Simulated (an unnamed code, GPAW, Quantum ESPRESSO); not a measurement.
# The valence band of GaS as photoemission sees it, part 4 of 9

What would valence photoemission of GaS look like, and what sets its shape?

unnamed code, Quantum ESPRESSO 7.5 and GPAW 26.7.0; DFT, PBEsol, plane-wave PAW, default files, scalar-relativistic (the session's first sound run).

So far. Step 2 (The base run): At this level the gap is 1.46 eV on the path. Step 4 (With LDA): At this level the gap is 1.40 eV on the path.

### Step 5. Quantum ESPRESSO: self-consistent run

This step: DFT, PBEsol, plane waves, ultrasoft GBRV pseudopotentials, scalar-relativistic (Quantum ESPRESSO 7.5).

The main run's cell is run in Quantum ESPRESSO, with other potentials, to see which digits hang on the program.

File scf.in:

```
&control
  calculation = 'scf'
  prefix = 'pes'
  outdir = './tmp'
  pseudo_dir = './pp'
  tprnfor = .true.
  tstress = .true.
/
&system
  ibrav = 0
  nat = 8
  ntyp = 2
  ecutwfc = 40.0
  ecutrho = 200.0
  occupations = 'smearing'
  nbnd = 70
  smearing = 'fd'
  degauss = 0.00147
/
&electrons
  conv_thr = 8e-09
  mixing_beta = 0.5
  electron_maxstep = 120
/
ATOMIC_SPECIES
Ga 69.7230 ga_pbesol_v1.4.uspp.F.UPF
S 32.0600 s_pbesol_v1.4.uspp.F.UPF
CELL_PARAMETERS angstrom
 3.585000000 0.000000000 0.000000000
 -1.792500000 3.104701073 0.000000000
 0.000000000 0.000000000 15.500000000
ATOMIC_POSITIONS crystal
Ga 0.666666667 0.333333333 0.830000000
Ga 0.333333333 0.666666667 0.330000000
Ga 0.666666667 0.333333333 0.670000000
Ga 0.333333333 0.666666667 0.170000000
S 0.666666667 0.333333333 0.400000000
S 0.333333333 0.666666667 0.900000000
S 0.666666667 0.333333333 0.100000000
S 0.333333333 0.666666667 0.600000000
K_POINTS automatic
6 6 2 0 0 0
```

Launch:

```bash
$ OMP_NUM_THREADS=1 mpirun -n 4 pw.x -nk 4 -in scf.in > scf.out
```

Output:

```text
Program PWSCF v.7.5 starts

     This program is part of the open-source Quantum ESPRESSO suite
     for quantum simulation of materials; please cite
         "P. Giannozzi et al., J. Phys.:Condens. Matter 21 395502 (2009);
         "P. Giannozzi et al., J. Phys.:Condens. Matter 29 465901 (2017);
         "P. Giannozzi et al., J. Chem. Phys. 152 154105 (2020);
          URL
     in publications or presentations arising from this work. More details at

     Parallel version (MPI & OpenMP), running on       4 processor cores
     Number of MPI processes:                 4
     Threads/MPI process:                     1

     MPI processes distributed on     1 nodes
     443146 MiB available memory on the printing compute node when the environment starts

     Current dimensions of program PWSCF are:
     Max number of different atomic species (ntypx) = 10
     Max number of k-points (npk) =  40000
     Max angular momentum in pseudopotentials (lmaxx) =  4
     Message from routine setup:
     using ibrav=0 with symmetry is DISCOURAGED, use correct ibrav instead

     K-points division:     npool     =       4
     Subspace diagonalization in iterative solution of the eigenvalue problem:
     a serial algorithm will be used

     G-vector sticks info
     --------------------
     sticks:   dense  smooth     PW     G-vecs:    dense   smooth      PW
     Sum         637     511    151                55679    39891    6599

     Using Slab Decomposition

     bravais-lattice index     =            0
     lattice parameter (alat)  =       6.7747  a.u.
     unit-cell volume          =    1164.2259 (a.u.)^3
     number of atoms/cell      =            8
     number of atomic types    =            2
     number of electrons       =       100.00
     number of Kohn-Sham states=           70
     kinetic-energy cutoff     =      40.0000  Ry
     charge density cutoff     =     200.0000  Ry
     scf convergence threshold =      8.0E-09
     mixing beta               =       0.5000
     number of iterations used =            8  plain     mixing
     Exchange-correlation= SLA  PW   PSX  PSC
                           (   1   4  10   8   0   0   0)

     celldm(1)=   6.774668  celldm(2)=   0.000000  celldm(3)=   0.000000
     celldm(4)=   0.000000  celldm(5)=   0.000000  celldm(6)=   0.000000

     crystal axes: (cart. coord. in units of alat)
               a(1) = (   1.000000   0.000000   0.000000 )
               a(2) = (  -0.500000   0.866025   0.000000 )
               a(3) = (   0.000000   0.000000   4.323570 )

     reciprocal axes: (cart. coord. in units 2 pi/alat)
               b(1) = (  1.000000  0.577350 -0.000000 )
               b(2) = (  0.000000  1.154701  0.000000 )
               b(3) = (  0.000000 -0.000000  0.231290 )

     PseudoPot. # 1 for Ga read from file:
     ./pp/ga_pbesol_v1.4.uspp.F.UPF
     Pseudo is Ultrasoft + core correction, Zval = 19.0
     Generated by new atomic code, or converted to UPF format
     Using radial grid of  871 points,  6 beta functions with:
                l(1) =   0
                l(2) =   0
                l(3) =   1
                l(4) =   1
                l(5) =   2
                l(6) =   2
     Q(r) pseudized with  8 coefficients,  rinner =    1.250   1.250   1.250
                                                       1.250   1.250

     PseudoPot. # 2 for S  read from file:
     ./pp/s_pbesol_v1.4.uspp.F.UPF
     Pseudo is Ultrasoft + core correction, Zval =  6.0
     Generated by new atomic code, or converted to UPF format
     Using radial grid of  907 points,  6 beta functions with:
                l(1) =   0
                l(2) =   0
                l(3) =   1
                l(4) =   1
                l(5) =   2
                l(6) =   2
     Q(r) pseudized with  8 coefficients,  rinner =    1.300   1.300   1.300
                                                       1.300   1.300

     atomic species   valence    mass     pseudopotential
     Ga               19.00    69.72300     Ga( 1.00)
     S                 6.00    32.06000     S ( 1.00)

     24 Sym. Ops., with inversion, found (12 have fractional translation)

   Cartesian axes

     site n.     atom                  positions (alat units)
         1        Ga     tau(   1) = (   0.5000000   0.2886751   3.5885635  )
         2        Ga     tau(   2) = (  -0.0000000   0.5773503   1.4267782  )
         3        Ga     tau(   3) = (   0.5000000   0.2886751   2.8967922  )
         4        Ga     tau(   4) = (  -0.0000000   0.5773503   0.7350070  )
         5        S      tau(   5) = (   0.5000000   0.2886751   1.7294282  )
         6        S      tau(   6) = (  -0.0000000   0.5773503   3.8912134  )
         7        S      tau(   7) = (   0.5000000   0.2886751   0.4323570  )
         8        S      tau(   8) = (  -0.0000000   0.5773503   2.5941423  )

     number of k points=    14  Fermi-Dirac smearing, width (Ry)=  0.0015
                       cart. coord. in units 2pi/alat
        k(    1) = (   0.0000000   0.0000000   0.0000000), wk =   0.0277778
        k(    2) = (   0.0000000   0.0000000  -0.1156452), wk =   0.0277778
        k(    3) = (   0.0000000   0.1924501   0.0000000), wk =   0.1666667
        k(    4) = (   0.0000000   0.1924501  -0.1156452), wk =   0.1666667
        k(    5) = (   0.0000000   0.3849002   0.0000000), wk =   0.1666667
        k(    6) = (   0.0000000   0.3849002  -0.1156452), wk =   0.1666667
        k(    7) = (   0.0000000  -0.5773503   0.0000000), wk =   0.0833333
        k(    8) = (   0.0000000  -0.5773503  -0.1156452), wk =   0.0833333
        k(    9) = (   0.1666667   0.2886751   0.0000000), wk =   0.1666667
        k(   10) = (   0.1666667   0.2886751  -0.1156452), wk =   0.1666667
        k(   11) = (   0.1666667   0.4811252   0.0000000), wk =   0.3333333
        k(   12) = (   0.1666667   0.4811252  -0.1156452), wk =   0.3333333
        k(   13) = (   0.3333333   0.5773503   0.0000000), wk =   0.0555556
        k(   14) = (   0.3333333   0.5773503  -0.1156452), wk =   0.0555556

     Dense  grid:    55679 G-vectors     FFT dimensions: (  32,  32, 144)

     Smooth grid:    39891 G-vectors     FFT dimensions: (  27,  27, 120)

     Check: negative core charge=   -0.000001

     Initial potential from superposition of free atoms

     starting charge      95.9999, renormalised to     100.0000
     Starting wfcs are   64 randomized atomic wfcs +    6 random wfcs

[...]
Davidson diagonalization with overlap
     ethr =  1.38E-04,  avg # of iterations =  4.8

     total energy              =   -1756.38969523 Ry
     estimated scf accuracy    <       0.00620021 Ry

     iteration #  6     ecut=    40.00 Ry     beta= 0.50
     Davidson diagonalization with overlap
     ethr =  6.20E-06,  avg # of iterations =  6.7

     total energy              =   -1756.38958377 Ry
     estimated scf accuracy    <       0.00246393 Ry

     iteration #  7     ecut=    40.00 Ry     beta= 0.50
     Davidson diagonalization with overlap
     ethr =  2.46E-06,  avg # of iterations =  2.0

     total energy              =   -1756.39033384 Ry
     estimated scf accuracy    <       0.00008518 Ry

     iteration #  8     ecut=    40.00 Ry     beta= 0.50
     Davidson diagonalization with overlap
     ethr =  8.52E-08,  avg # of iterations =  5.0

     total energy              =   -1756.39038538 Ry
     estimated scf accuracy    <       0.00000103 Ry

     iteration #  9     ecut=    40.00 Ry     beta= 0.50
     Davidson diagonalization with overlap
     ethr =  1.03E-09,  avg # of iterations =  5.1

     total energy              =   -1756.39038571 Ry
     estimated scf accuracy    <       0.00000034 Ry

     iteration # 10     ecut=    40.00 Ry     beta= 0.50
     Davidson diagonalization with overlap
     ethr =  3.45E-10,  avg # of iterations =  2.1

     total energy              =   -1756.39038573 Ry
     estimated scf accuracy    <       0.00000016 Ry

     iteration # 11     ecut=    40.00 Ry     beta= 0.50
     Davidson diagonalization with overlap
     ethr =  1.55E-10,  avg # of iterations =  2.9

     End of self-consistent calculation

          k = 0.0000 0.0000 0.0000 (  4955 PWs)   bands (ev):

   -87.2226 -87.2226 -87.2224 -87.2224 -87.2214 -87.2214 -87.2211 -87.2211
   -87.1852 -87.1847 -87.1723 -87.1723  -8.0327  -8.0273  -7.8947  -7.8947
    -7.8945  -7.8945  -7.8413  -7.8413  -7.8412  -7.8412  -7.8075  -7.8075
    -7.8075  -7.8075  -7.8067  -7.7805  -7.6706  -7.6706  -7.6704  -7.6704
    -7.3386  -7.1401  -7.0254  -6.8194  -0.1002   0.3707   2.1883   3.3799
     5.2568   5.2568   5.3473   5.3473   5.3669   5.3669   5.3975   5.4610
     5.4610   6.8909   8.4255   9.1435   9.6017   9.8151  11.4644  11.4644
    11.5846  11.5846  12.5585  12.5585  12.7584  12.7584  13.1260  13.2608
    15.0673  16.1378  16.2428  16.2428  16.3310  16.7725

          k = 0.0000 0.0000-0.1156 (  4954 PWs)   bands (ev):

   -87.2225 -87.2225 -87.2225 -87.2225 -87.2214 -87.2214 -87.2214 -87.2214
   -87.1848 -87.1848 -87.1722 -87.1722  -8.0300  -8.0300  -7.8946  -7.8946
    -7.8946  -7.8946  -7.8413  -7.8413  -7.8413  -7.8413  -7.8075  -7.8075
    -7.8075  -7.8075  -7.7943  -7.7943  -7.6705  -7.6705  -7.6705  -7.6705
    -7.2667  -7.2667  -6.8944  -6.8944   0.1016   0.1016   2.7427   2.7427
     5.2855   5.2855   5.2855   5.2855   5.4305   5.4305   5.4305   5.4305
     6.1378   6.1378   8.8845   8.8845   9.6892   9.6892  11.5197  11.5197
    11.5197  11.5197  12.6627  12.6627  12.6627  12.6627  13.1744  13.1744
    15.4847  15.4847  16.4723  16.4723  16.4723  16.4723

          k = 0.0000 0.1925 0.0000 (  4942 PWs)   bands (ev):

[...]
14.1993  14.6408  15.1569  16.0149  16.0296  16.5806

          k = 0.0000 0.1925-0.1156 (  4956 PWs)   bands (ev):

[...]
14.5398  14.5398  15.4316  15.4316  16.2232  16.2232

          k = 0.0000 0.3849 0.0000 (  4980 PWs)   bands (ev):

[...]
15.2744  15.6319  15.6547  15.9683  16.2035  16.3448

          k = 0.0000 0.3849-0.1156 (  4972 PWs)   bands (ev):

[...]
15.4646  15.4646  16.0848  16.0848  16.2268  16.2268

          k = 0.0000-0.5774 0.0000 (  5018 PWs)   bands (ev):

[...]
15.3613  15.6593  15.8616  16.1310  16.8534  17.5400

          k = 0.0000-0.5774-0.1156 (  4976 PWs)   bands (ev):

[...]
15.1779  15.1779  16.3774  16.3774  17.3793  17.3793

          k = 0.1667 0.2887 0.0000 (  4973 PWs)   bands (ev):

[...]
14.6712  14.9028  15.0350  15.8606  15.8676  16.9983

          k = 0.1667 0.2887-0.1156 (  4970 PWs)   bands (ev):

[...]
14.5550  14.5550  15.6543  15.6543  16.6510  16.6510

          k = 0.1667 0.4811 0.0000 (  4981 PWs)   bands (ev):

[...]
15.1369  15.5740  15.5860  16.0678  16.2202  17.0682

          k = 0.1667 0.4811-0.1156 (  4974 PWs)   bands (ev):

[...]
15.3935  15.3935  15.7582  15.7582  16.7859  16.7859

          k = 0.3333 0.5774 0.0000 (  4977 PWs)   bands (ev):

[...]
15.4193  15.4193  15.8241  15.9879  15.9879  16.0886

          k = 0.3333 0.5774-0.1156 (  5004 PWs)   bands (ev):

   -87.2228 -87.2228 -87.2228 -87.2228 -87.2220 -87.2220 -87.2220 -87.2220
   -87.1849 -87.1849 -87.1723 -87.1723  -8.1856  -8.1856  -8.1266  -8.1266
    -7.9365  -7.9365  -7.8993  -7.8993  -7.8127  -7.8127  -7.7863  -7.7863
    -7.7836  -7.7836  -7.7076  -7.7076  -7.6949  -7.6949  -7.5542  -7.5542
    -5.2202  -5.2202  -5.1231  -5.1231  -0.4510  -0.4510   0.3547   0.3547
     1.9071   1.9071   2.3434   2.3434   3.9028   3.9028   4.3170   4.3170
     5.0450   5.0450   8.7900   8.7900   9.8873   9.8873  11.2193  11.2193
    11.7916  11.7916  13.4310  13.4310  14.5051  14.5051  14.6445  14.6445
    14.6632  14.6632  15.9310  15.9310  16.4881  16.4881

     the Fermi energy is     7.8810 ev

!    total energy              =   -1756.39038577 Ry
     estimated scf accuracy    <          4.7E-10 Ry
     smearing contrib. (-TS)   =      -0.00000000 Ry
     internal energy E=F+TS    =   -1756.39038577 Ry

     The total energy is F=E-TS. E is the sum of the following terms:
     one-electron contribution =   -1778.43415645 Ry
     hartree contribution      =     921.19365442 Ry
     xc contribution           =    -225.44092281 Ry
     ewald contribution        =    -673.70896093 Ry

     convergence has been achieved in  11 iterations

     Forces acting on atoms (cartesian axes, Ry/au):

     atom    1 type  1   force =     0.00000000   -0.00000000   -0.00850808
     atom    2 type  1   force =     0.00000000    0.00000000   -0.00850808
     atom    3 type  1   force =     0.00000000   -0.00000000    0.00850808
     atom    4 type  1   force =    -0.00000000   -0.00000000    0.00850808
     atom    5 type  2   force =     0.00000000    0.00000000   -0.00373766
     atom    6 type  2   force =     0.00000000   -0.00000000   -0.00373766
     atom    7 type  2   force =     0.00000000    0.00000000    0.00373766
     atom    8 type  2   force =    -0.00000000    0.00000000    0.00373766

     Total force =     0.018586     Total SCF correction =     0.000173

     Computing stress (Cartesian axis) and pressure

          total   stress  (Ry/bohr**3)                   (kbar)     P=      -12.04
  -0.00007036  -0.00000000   0.00000000          -10.35       -0.00        0.00
  -0.00000000  -0.00007036   0.00000000           -0.00      -10.35        0.00
   0.00000000   0.00000000  -0.00010483            0.00        0.00      -15.42

     XML data file, charge density, pseudopotentials, collected wavefunctions

     Called by init_run:

     Called by electrons:

     Called by c_bands:

     Called by *egterg:

     Called by h_psi:

     General routines

     Parallel routines

=------------------------------------------------------------------------------=
   JOB DONE.
=------------------------------------------------------------------------------=
```

Hardware: 4 MPI ranks of Intel Xeon at 2.60GHz (Ice Lake), shared host.

A gap read on the k-mesh alone can miss the band edges.

This step gave:

```yaml
free_energy: -23896.9086 eV
fermi_energy: 7.881 eV
pressure: -1.204 GPa
gap_on_the_k_mesh: 1.466 eV
```

At this level the gap is 1.47 eV on the k-mesh of the self-consistent run, which can miss the band edges.

(Part 4 of 9 ends here.)

[Logs are printed without paths, hosts, clocks, repeated set-up lines and the standing remarks that a program may print on its own settings, such as how far it seeks lower states.]

[Hosts, paths, dates, database ids (printed as entryN), source tags and the programs' standing remarks are cut or masked in the printed files.]

[Maps of the electrostatic potential energy from the unnamed code leave out the sawtooth potential of an applied field or a dipole correction, so their vacuum need not be flat; work functions include it.]

[Peak lists hold at most the 14 tallest peaks of each spectrum; further lines can be left out.]
